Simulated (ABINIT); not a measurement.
# MgO (P6_3/mmc): G0W0 with ABINIT, start to end, part 2 of 3

Wanted: ground state, empty states, screening and self-energy for MgO (P6_3/mmc).

ABINIT 10.8.3; PBEsol and many-body steps on it, plane waves. Known limits of the many-body steps: not at the basis limit; coarse k mesh.

So far. Step 2 (Ground state): The gap is direct, at Γ.

### Step 3. Bands along the symmetry lines

Level of this step: DFT, PBEsol, plane waves, norm-conserving pseudopotentials (ABINIT).

Levels along a band path, at the cheap level, show where the edges lie and whether the meshes to come will hold them.

Input file run.abi:

```
acell 3*1.0 Angstrom
rprim 
  3.486377862706 0.000000000024 0.000000000000
  -1.743188931373 3.019291796283 0.000000000000
  0.000000000000 0.000000000000 4.178041220000
ntypat 2
znucl 12 8
natom 4
typat 1 1 2 2
xred 
  0.666666666667 0.333333333333 0.750000000000
  0.333333333333 0.666666666667 0.250000000000
  0.666666666667 0.333333333333 0.250000000000
  0.333333333333 0.666666666667 0.750000000000
pp_dirpath "pseudos"
pseudos "Mg.upf, O.upf"
ecut 38
iscf -2
irdden 1
kptopt 0
nkpt 75
kpt 
  0.00000000 0.00000000 0.00000000
  0.06250000 0.00000000 0.00000000
  0.12500000 0.00000000 0.00000000
  0.18750000 0.00000000 0.00000000
  0.25000000 0.00000000 0.00000000
  0.31250000 0.00000000 0.00000000
  0.37500000 0.00000000 0.00000000
  0.43750000 0.00000000 0.00000000
  0.50000000 0.00000000 0.00000000
  0.47916667 0.04166667 0.00000000
  0.45833333 0.08333333 0.00000000
  0.43750000 0.12500000 0.00000000
  0.41666666 0.16666666 0.00000000
  0.39583333 0.20833333 0.00000000
  0.37500000 0.25000000 0.00000000
  0.35416666 0.29166666 0.00000000
  0.33333333 0.33333333 0.00000000
  0.29166666 0.29166666 0.00000000
  0.25000000 0.25000000 0.00000000
  0.20833333 0.20833333 0.00000000
  0.16666666 0.16666666 0.00000000
  0.12500000 0.12500000 0.00000000
  0.08333333 0.08333333 0.00000000
  0.04166667 0.04166667 0.00000000
  0.00000000 0.00000000 0.00000000
  0.00000000 0.00000000 0.06250000
  0.00000000 0.00000000 0.12500000
  0.00000000 0.00000000 0.18750000
  0.00000000 0.00000000 0.25000000
  0.00000000 0.00000000 0.31250000
  0.00000000 0.00000000 0.37500000
  0.00000000 0.00000000 0.43750000
  0.00000000 0.00000000 0.50000000
  0.06250000 0.00000000 0.50000000
  0.12500000 0.00000000 0.50000000
  0.18750000 0.00000000 0.50000000
  0.25000000 0.00000000 0.50000000
  0.31250000 0.00000000 0.50000000
  0.37500000 0.00000000 0.50000000
  0.43750000 0.00000000 0.50000000
  0.50000000 0.00000000 0.50000000
  0.47916667 0.04166667 0.50000000
  0.45833333 0.08333333 0.50000000
  0.43750000 0.12500000 0.50000000
  0.41666666 0.16666666 0.50000000
  0.39583333 0.20833333 0.50000000
  0.37500000 0.25000000 0.50000000
  0.35416666 0.29166666 0.50000000
  0.33333333 0.33333333 0.50000000
  0.29166666 0.29166666 0.50000000
  0.25000000 0.25000000 0.50000000
  0.20833333 0.20833333 0.50000000
  0.16666666 0.16666666 0.50000000
  0.12500000 0.12500000 0.50000000
  0.08333333 0.08333333 0.50000000
  0.04166667 0.04166667 0.50000000
  0.00000000 0.00000000 0.50000000
  0.50000000 0.00000000 0.50000000
  0.50000000 0.00000000 0.43750000
  0.50000000 0.00000000 0.37500000
  0.50000000 0.00000000 0.31250000
  0.50000000 0.00000000 0.25000000
  0.50000000 0.00000000 0.18750000
  0.50000000 0.00000000 0.12500000
  0.50000000 0.00000000 0.06250000
  0.50000000 -0.00000000 0.00000000
  0.33333333 0.33333333 0.50000000
  0.33333333 0.33333333 0.43750000
  0.33333333 0.33333333 0.37500000
  0.33333333 0.33333333 0.31250000
  0.33333333 0.33333333 0.25000000
  0.33333333 0.33333333 0.18750000
  0.33333333 0.33333333 0.12500000
  0.33333333 0.33333333 0.06250000
  0.33333333 0.33333333 0.00000000
istwfk *1
nband 27
nbdbuf 6
tolwfr 1e-07
nstep 50
prtwf 0
prtvol 0
indata_prefix "in"
outdata_prefix "out"
tmpdata_prefix "tmp"
```

Run with:

```
> OMP_NUM_THREADS=1 mpirun -n 8 abinit run.abi > log
```

Numbers of over 12 decimals in the logs are rounded to 6 here.

Output:

```text
.Version 10.8.3 of ABINIT. v10.8.2 released Aug 2026.

 Symmetries : space group P6_3/m m c (#194); Bravais hP (primitive hexag.)
[... echo of the input left out ...]
== DATASET  1 ==================================================================
-   mpi_nproc: 8, omp_nthreads: 1 (-1 if OMP is not activated)

--- !DatasetInfo
iteration_state: {dtset: 1, }
dimensions: {natom: 4, nkpt: 75, mband: 27, nsppol: 1, nspinor: 1, nspden: 1, mpw: 3346, }
cutoff_energies: {ecut:  38.0, pawecutdg:  -1.0, }
electrons: {nelect:   3.20000000E+01, charge:   0.00000000E+00, occopt:   1.00000000E+00, tsmear:   1.00000000E-02, }

 Real(R)+Recip(G) space primitive vectors, cartesian coordinates (Bohr,Bohr^-1):
 R(1)=  6.5882993  0.0000000  0.0000000  G(1)=  0.1517842  0.0876327  0.0000000
 R(2)= -3.2941497  5.7056346  0.0000000  G(2)=  0.0000000  0.1752653  0.0000000
 R(3)=  0.0000000  0.0000000  7.8953536  G(3)=  0.0000000  0.0000000  0.1266568
 Unit cell volume ucvol=  2.9678973E+02 bohr^3
 Angles (23,13,12)=  9.00000000E+01  9.00000000E+01  1.20000000E+02 degrees

 getcut: wavevector=  0.0000  0.0000  0.0000  ngfft=  40  40  45
         ecut(hartree)=     38.000   => boxcut(ratio)=   2.00828

--- Pseudopotential description ------------------------------------------------
- Mg Generated using ONCVPSP code by D. R. Hamann
- 12.00000  10.00000  180301                  znucl, zion, pspdat
12 -116133 1 -1 1510                          pspcod,pspxc,lmax,lloc,mmax
     nproj     2     2     0
  pspatm : epsatm=    9.18226799
         --- l  ekb(1:nproj) -->
             0    2.230603   -0.826587
             1   -6.503151   -2.501445
 pspatm: atomic psp has been read  and splines computed

- O Generated using ONCVPSP code by D. R. Hamann
-  8.00000   6.00000  180301                  znucl, zion, pspdat
12 -116133 2 -1 936                           pspcod,pspxc,lmax,lloc,mmax
     nproj     2     2     1
  pspatm : epsatm=    6.22910120
         --- l  ekb(1:nproj) -->
             0    6.050032    0.820363
[...]
2   -1.335834
 pspatm: atomic psp has been read  and splines computed

--------------------------------------------------------------------------------

================================================================================
 prteigrs : about to open file out_EIG
 Non-SCF case, kpt    1 (  0.00000  0.00000  0.00000), residuals and eigenvalues=
  2.64E-08  2.71E-08  5.94E-08  5.55E-08  1.06E-08  4.11E-08  6.77E-08  6.76E-08
  2.38E-08  1.15E-08  1.73E-08  5.66E-08  4.42E-08  4.50E-08  7.08E-08  4.14E-08
  2.59E-08  6.04E-08  6.85E-08  3.99E-08  6.38E-09  1.33E-07  1.08E-06  8.61E-08
[...]
-2.5253E+00 -2.5249E+00 -1.3130E+00 -1.3123E+00 -1.3123E+00 -1.3113E+00
 -1.3113E+00 -1.3102E+00 -5.0020E-01 -4.4763E-01 -1.7069E-02  5.3519E-02
  5.3519E-02  8.7886E-02  8.7886E-02  1.1725E-01  2.4016E-01  4.6315E-01
[...]
Non-SCF case, kpt    3 (  0.12500  0.00000  0.00000), residuals and eigenvalues=
[...]
Non-SCF case, kpt   74 (  0.33333  0.33333  0.06250), residuals and eigenvalues=
[...]
Non-SCF case, kpt   75 (  0.33333  0.33333  0.00000), residuals and eigenvalues=
[...]
3.6657E-02  5.0354E-02  5.0354E-02  8.4663E-02  3.8076E-01  4.4461E-01
  5.1302E-01  5.1303E-01  6.1212E-01  6.3505E-01  6.3505E-01  6.9787E-01
[...]
--- !ResultsGS
iteration_state: {dtset: 1, }
comment   : Summary of ground state results
lattice_vectors:
- [  6.5882993,   0.0000000,   0.0000000, ]
- [ -3.2941497,   5.7056346,   0.0000000, ]
- [  0.0000000,   0.0000000,   7.8953536, ]
lattice_lengths: [   6.58830,    6.58830,    7.89535, ]
lattice_angles: [ 90.000,  90.000, 120.000, ] # degrees, (23, 13, 12)
lattice_volume:   2.9678973E+02
convergence: {deltae:  0.000E+00, res2:  0.000E+00, residm:  9.988E-08, diffor:  0.000E+00, }
etotal    :  -1.51813976E+02
entropy   :   0.00000000E+00
fermie    :   1.17245496E-01
cartesian_stress_tensor: null
pressure_GPa: null
xred      :
- [  6.6667E-01,   3.3333E-01,   7.5000E-01, Mg]
- [  3.3333E-01,   6.6667E-01,   2.5000E-01, Mg]
- [  6.6667E-01,   3.3333E-01,   2.5000E-01,  O]
- [  3.3333E-01,   6.6667E-01,   7.5000E-01,  O]
cartesian_forces: null
force_length_stats: {min: null, max: null, mean: null, }

 Integrated electronic density in atomic spheres:
 ------------------------------------------------
 Atom  Sphere_radius  Integrated_density
[...]
================================================================================

 ----iterations are completed or convergence reached----

 Mean square residual over all n,k,spin=   40.167E-09; max=  99.876E-09
 reduced coordinates (array xred) for    4 atoms
[...]
cartesian coordinates (angstrom) at end:
    1      1.743189     1.006431     3.133531
    2     -1.333e-11     2.012861     1.044510
    3      1.743189     1.006431     1.044510
    4     -1.333e-11     2.012861     3.133531
 length scales=  1.889726125908  1.889726125908  1.889726125908 bohr
              =  1.000000000000  1.000000000000  1.000000000000 angstroms
 prteigrs : about to open file out_EIG
 Eigenvalues (hartree) for nkpt=  75  k points:
 kpt#   1, nband= 27, wtk=  1.00000, kpt=  0.0000  0.0000  0.0000 (reduced coord)
[...]
kpt#   2, nband= 27, wtk=  1.00000, kpt=  0.0625  0.0000  0.0000 (reduced coord)
[...]
kpt#   3, nband= 27, wtk=  1.00000, kpt=  0.1250  0.0000  0.0000 (reduced coord)
[...]
kpt#  74, nband= 27, wtk=  1.00000, kpt=  0.3333  0.3333  0.0625 (reduced coord)
[...]
0.70239    0.84696    0.96384
 kpt#  75, nband= 27, wtk=  1.00000, kpt=  0.3333  0.3333  0.0000 (reduced coord)
[...]
-0.46376   -0.46376   -0.01723    0.03666    0.03666    0.05035    0.05035    0.08466
   0.38076    0.44461    0.51302    0.51303    0.61212    0.63505    0.63505    0.69787
   0.69787    0.84785    0.96277

== END DATASET(S) ==============================================================
================================================================================

 -outvars: echo values of variables after computation  --------
            nband          27
             nkpt          75
          spgroup         194
 [... the other variables as echoed above ...]

 Calculation completed.
```

Wall time 11 s (8 MPI ranks of Arm Neoverse V2, shared host); peak memory 0.59 GiB.

Numbers from this step:

```yaml
gap: 3.345 eV
k_of_the_valence_top: 0, 0, 0
k_of_the_conduction_bottom: 0, 0, 0
least_direct_gap: 3.345 eV
```

The gap is 3.345 eV, as in the run before at this level.

Electronic bands along the path, in eV, zero at the top of the highest filled band:

```csv
point,band 13,band 14,band 15,band 16,band 17,band 18,band 19,band 20
Γ,-1.73,-0.80,-0.80,0.00,3.34,9.41,12.10,12.45
halfway,-2.09,-1.62,-0.61,-0.48,5.31,10.07,10.95,11.06
M,-2.35,-1.97,-1.30,-0.52,6.87,9.03,9.74,12.06
halfway,-2.23,-1.99,-1.43,-0.72,7.02,9.28,9.58,11.80
K,-2.19,-1.82,-1.82,-0.89,7.17,8.91,10.77,10.77
halfway,-2.37,-1.54,-0.69,-0.62,5.74,10.06,10.51,11.20
Γ,-1.73,-0.80,-0.80,0.00,3.34,9.41,12.10,12.45
halfway,-1.61,-0.99,-0.95,-0.95,4.43,8.36,12.32,12.32
A,-1.28,-1.28,-1.28,-1.28,6.38,6.38,12.81,12.81
halfway,-1.42,-1.42,-0.93,-0.93,6.85,6.85,12.13,12.14
L,-1.54,-1.54,-0.82,-0.82,7.20,7.20,11.89,11.89
halfway,-2.07,-2.07,-0.52,-0.52,7.58,7.58,11.39,11.39
H,-2.50,-2.50,-0.37,-0.37,8.03,8.03,10.79,10.79
halfway,-1.64,-1.64,-0.76,-0.76,7.02,7.02,11.98,11.98
A,-1.28,-1.28,-1.28,-1.28,6.38,6.38,12.81,12.81
jump to L,-1.54,-1.54,-0.82,-0.82,7.20,7.20,11.89,11.89
halfway,-2.13,-1.73,-0.85,-0.62,6.99,7.82,10.76,12.62
M,-2.35,-1.97,-1.30,-0.52,6.87,9.03,9.74,12.06
jump to H,-2.50,-2.50,-0.37,-0.37,8.03,8.03,10.79,10.79
halfway,-3.16,-1.43,-0.85,-0.85,7.41,8.67,10.81,10.81
K,-2.19,-1.82,-1.82,-0.89,7.17,8.91,10.77,10.77
```

The electronic bands as a text plot (rows in eV, shown from -8.0 to 9.3 only):

```
    9.0 |     ++++++++       ++                            +  +++
    8.3 |                      +             +           ++ ++
    7.5 |                       +       +++++ ++++     ++   +++++
    6.8 |      ++++++++          +  ++++          +++  +++++
    6.1 |    ++        ++        +++                 ++
    5.4 |   +
    4.6 |  +             +     ++
    3.9 | +               +++ +
    3.2 |+                   +
    2.5 |
    1.8 |
    1.0 |
    0.3 |*                 **
   -0.4 | *********    ****  **           *********    *******
   -1.1 |***  ********** *****************         ****** **  ***
   -1.9 |*************************     *****    ***    ***** *  *
   -2.6 |  ** ****** *****       ****       ****    ***  ****  **
   -3.3 |************************    **      *** ***   **  ******
   -4.0 |                              ******   *      ****
   -4.7 |
   -5.5 |
   -6.2 |
   -6.9 |
   -7.6 |
         Γ      M   K        Γ    A      L   H       A|L  M|H   K
```

### Step 4. Empty states on the mesh, 3×3×4 mesh, 175 bands

The sums over transitions need many empty states on a uniform mesh; this step solves for them.

Input file run.abi:

```
acell 3*1.0 Angstrom
rprim 
  3.486377862706 0.000000000024 0.000000000000
  -1.743188931373 3.019291796283 0.000000000000
  0.000000000000 0.000000000000 4.178041220000
ntypat 2
znucl 12 8
natom 4
typat 1 1 2 2
xred 
  0.666666666667 0.333333333333 0.750000000000
  0.333333333333 0.666666666667 0.250000000000
  0.666666666667 0.333333333333 0.250000000000
  0.333333333333 0.666666666667 0.750000000000
pp_dirpath "pseudos"
pseudos "Mg.upf, O.upf"
ecut 38
ngkpt 3 3 4
nshiftk 1
shiftk 0 0 0
kptopt 1
chksymbreak 0
irdden 1
istwfk *1
nband 175
prtvol 0
optdriver 6
gwr_task "HDIAGO"
paral_kgb 0
occopt 1
indata_prefix "in"
outdata_prefix "out"
tmpdata_prefix "tmp"
```

Output:

```text
[banner, memory and clock lines left out]
.Version 10.8.3 of ABINIT. v10.8.2 released Aug 2026.

 Symmetries : space group P6_3/m m c (#194); Bravais hP (primitive hexag.)
[... echo of the input left out ...]
== DATASET  1 ==================================================================
-   mpi_nproc: 8, omp_nthreads: 1 (-1 if OMP is not activated)

--- !DatasetInfo
iteration_state: {dtset: 1, }
dimensions: {natom: 4, nkpt: 9, mband: 175, nsppol: 1, nspinor: 1, nspden: 1, mpw: 3333, }
cutoff_energies: {ecut:  38.0, pawecutdg:  -1.0, }
electrons: {nelect:   3.20000000E+01, charge:   0.00000000E+00, occopt:   1.00000000E+00, tsmear:   1.00000000E-02, }

.Using double precision arithmetic; gwpc =  8

- Reading GS density from: in_DEN

--- Pseudopotential description ------------------------------------------------
- Mg Generated using ONCVPSP code by D. R. Hamann
- 12.00000  10.00000  180301                  znucl, zion, pspdat
12 -116133 1 -1 1510                          pspcod,pspxc,lmax,lloc,mmax
     nproj     2     2     0
  pspatm : epsatm=    9.18226799
         --- l  ekb(1:nproj) -->
             0    2.230603   -0.826587
             1   -6.503151   -2.501445
 pspatm: atomic psp has been read  and splines computed

- O Generated using ONCVPSP code by D. R. Hamann
-  8.00000   6.00000  180301                  znucl, zion, pspdat
12 -116133 2 -1 936                           pspcod,pspxc,lmax,lloc,mmax
     nproj     2     2     1
  pspatm : epsatm=    6.22910120
         --- l  ekb(1:nproj) -->
             0    6.050032    0.820363
             1   -4.739617   -1.153841
             2   -1.335834
 pspatm: atomic psp has been read  and splines computed

   9.86327628E+02                                ecore*ucvol(ha*bohr**3)

 Total charge density [el/Bohr^3]
)     Maximum=    3.3846E+00  at reduced coord.    0.7000    0.3750    0.7111
)     Minimum=    3.4693E-03  at reduced coord.    0.0000    0.0000    0.0000
   Integrated=    3.2000E+01

 === KS gaps after direct diagonalization ===
 Direct band gap semiconductor
 Fundamental gap:     3.345 (eV)
   VBM:     3.190 (eV) at k: [ 0.0000E+00,  0.0000E+00,  0.0000E+00]
   CBM:     6.535 (eV) at k: [ 0.0000E+00,  0.0000E+00,  0.0000E+00]
 Direct gap:         3.345 (eV) at k: [ 0.0000E+00,  0.0000E+00,  0.0000E+00]

== END DATASET(S) ==============================================================

 -outvars: echo values of variables after computation  --------
           etotal      0.0000000000E+00
            nband         175
             nkpt           9
          spgroup         194
 [... the other variables as echoed above ...]

 Calculation completed.
```

Elapsed: 51 s, on 8 MPI ranks; peak memory 5.2 GiB; 6.8 min of CPU time.

Numbers from this step:

* gap: 3.345 eV
* k of the valence top: 0, 0, 0
* k of the conduction bottom: 0, 0, 0
* least direct gap: 3.345 eV
* k points computed: 9
* lowest point of the top converged band, above the valence top: 120.4011 eV

On this mesh the gap is 3.345 eV.

### Step 5. Screening, 3×3×4 mesh, 167 bands, screening to 179.6 eV

The RPA dielectric matrix is built and inverted for each q.

This step: RPA screening on PBEsol, plane waves, norm-conserving pseudopotentials.

run.abi: that of step 4 with these lines changed.

```diff
@@ -22,10 +22,11 @@
 chksymbreak 0
-irdden 1
 istwfk *1
-nband 175
-prtvol 0
-optdriver 6
-gwr_task "HDIAGO"
-paral_kgb 0
 occopt 1
+irdwfk 1
+optdriver 3
+nband 167
+ecuteps 6.6
+inclvkb 2
+awtr 1
+symchi 1
 indata_prefix "in"
```

Output:

```text
.Version 10.8.3 of ABINIT. v10.8.2 released Aug 2026.

 Symmetries : space group P6_3/m m c (#194); Bravais hP (primitive hexag.)
[... echo of the input left out ...]
== DATASET  1 ==================================================================
-   mpi_nproc: 8, omp_nthreads: 1 (-1 if OMP is not activated)

--- !DatasetInfo
iteration_state: {dtset: 1, }
dimensions: {natom: 4, nkpt: 9, mband: 167, nsppol: 1, nspinor: 1, nspden: 1, mpw: 3333, }
cutoff_energies: {ecut:  38.0, pawecutdg:  -1.0, }
electrons: {nelect:   3.20000000E+01, charge:   0.00000000E+00, occopt:   1.00000000E+00, tsmear:   1.00000000E-02, }

 SCREENING: Calculation of the susceptibility and dielectric matrices

 Based on a program developped by R.W. Godby, V. Olevano, G. Onida, and L. Reining.
 Incorporated in ABINIT by V. Olevano, G.-M. Rignanese, and M. Torrent.
.Using double precision arithmetic ; gwpc =  8

[... cell and pseudopotentials left out ...]
--------------------------------------------------------------------------------

 ==== K-mesh for the wavefunctions ====
 Number of points in the irreducible wedge :     9
[... list of points left out ...]
 Together with 24 symmetry operations and time-reversal symmetry
 yields    36 points in the full Brillouin Zone.

 ==== Q-mesh for the screening function ====
 Number of points in the irreducible wedge :     9
[... list of points left out ...]
 Together with 24 symmetry operations and time-reversal symmetry
 yields    36 points in the full Brillouin Zone.

 setmesh: FFT mesh size selected  =    24x   24x   32
          total number of points  =        18432

 vcoul_init : cutoff-mode = AUXILIARY_FUNCTION
 q-points for optical limit:   1
     1)      0.000010    0.000020    0.000030

- screening: taking advantage of time-reversal symmetry
- Maximum band index for partially occupied states nbvw = 16
- Remaining bands to be divided among processors   nbcw = 151
- Number of bands treated by each node ~18

 Number of electrons calculated from density =   32.0000; Expected =   32.0000
 average of density, n =  0.107820
 r_s =    1.3034
 omega_plasma =   31.6742 [eV]

 calculating chi0 at frequencies [eV] :
  1    0.000000E+00    0.000000E+00
  2    0.000000E+00    3.167424E+01

--------------------------------------------------------------------------------
  q-point number  1        q = ( 0.000000, 0.000000, 0.000000) [r.l.u.]
--------------------------------------------------------------------------------
[... chi0 elements left out ...]
 For q-point:  0.000010 0.000020 0.000030
  dielectric constant =   2.9887
  dielectric constant without local fields =   3.2283

  Average fulfillment of the sum rule on Im[epsilon] for q-point    1 :     68.91  [%]
[... wings left out ...]
  q-point number  2        q = ( 0.333333, 0.000000, 0.000000) [r.l.u.]
--------------------------------------------------------------------------------
[... chi0 elements left out ...]
  Average fulfillment of the sum rule on Im[epsilon] for q-point    2 :     74.54  [%]

 [... 7 further q-points ...]
```

It took 19 s on 8 MPI ranks; peak memory 1.5 GiB; 2.5 min of CPU time.

Numbers from this step:

```
ε∞ with local fields, on this mesh, along the program's q direction : 2.989
the same without local fields                                       : 3.228
plasma frequency                                                    : 31.67 eV
plane waves in the screening matrix                                 : 225
```

Local fields lower ε∞ by 7 %. On a Γ-centred mesh this coarse the value itself is usually too large, while a short band sum pulls it down.

(Continued in part 3 of 3.)

[Paths, hosts, dates, memory and timing lines, banners, echoed tables and standing remarks are left out of the program output.]

[Logs are printed without paths, hosts, clocks, repeated set-up lines and the standing remarks that a program may print on its own settings, such as how far it seeks lower states.]

[Runs of the session that timed out or met a known fault of the program may be left out.]

[Hosts, paths, dates, database ids (printed as entryN), source tags and the programs' standing remarks are cut or masked in the printed files.]

[G0W0 gaps are taken among the corrected bands and points alone; a level outside them can change the order at an edge.]

[Where the unnamed code stands beside ABINIT at settings called matched, ABINIT's density can come from a denser mesh and the files from another edition; pairs whose starting gaps differed by over 0.03 eV were left out, so agreement reads better than it is.]
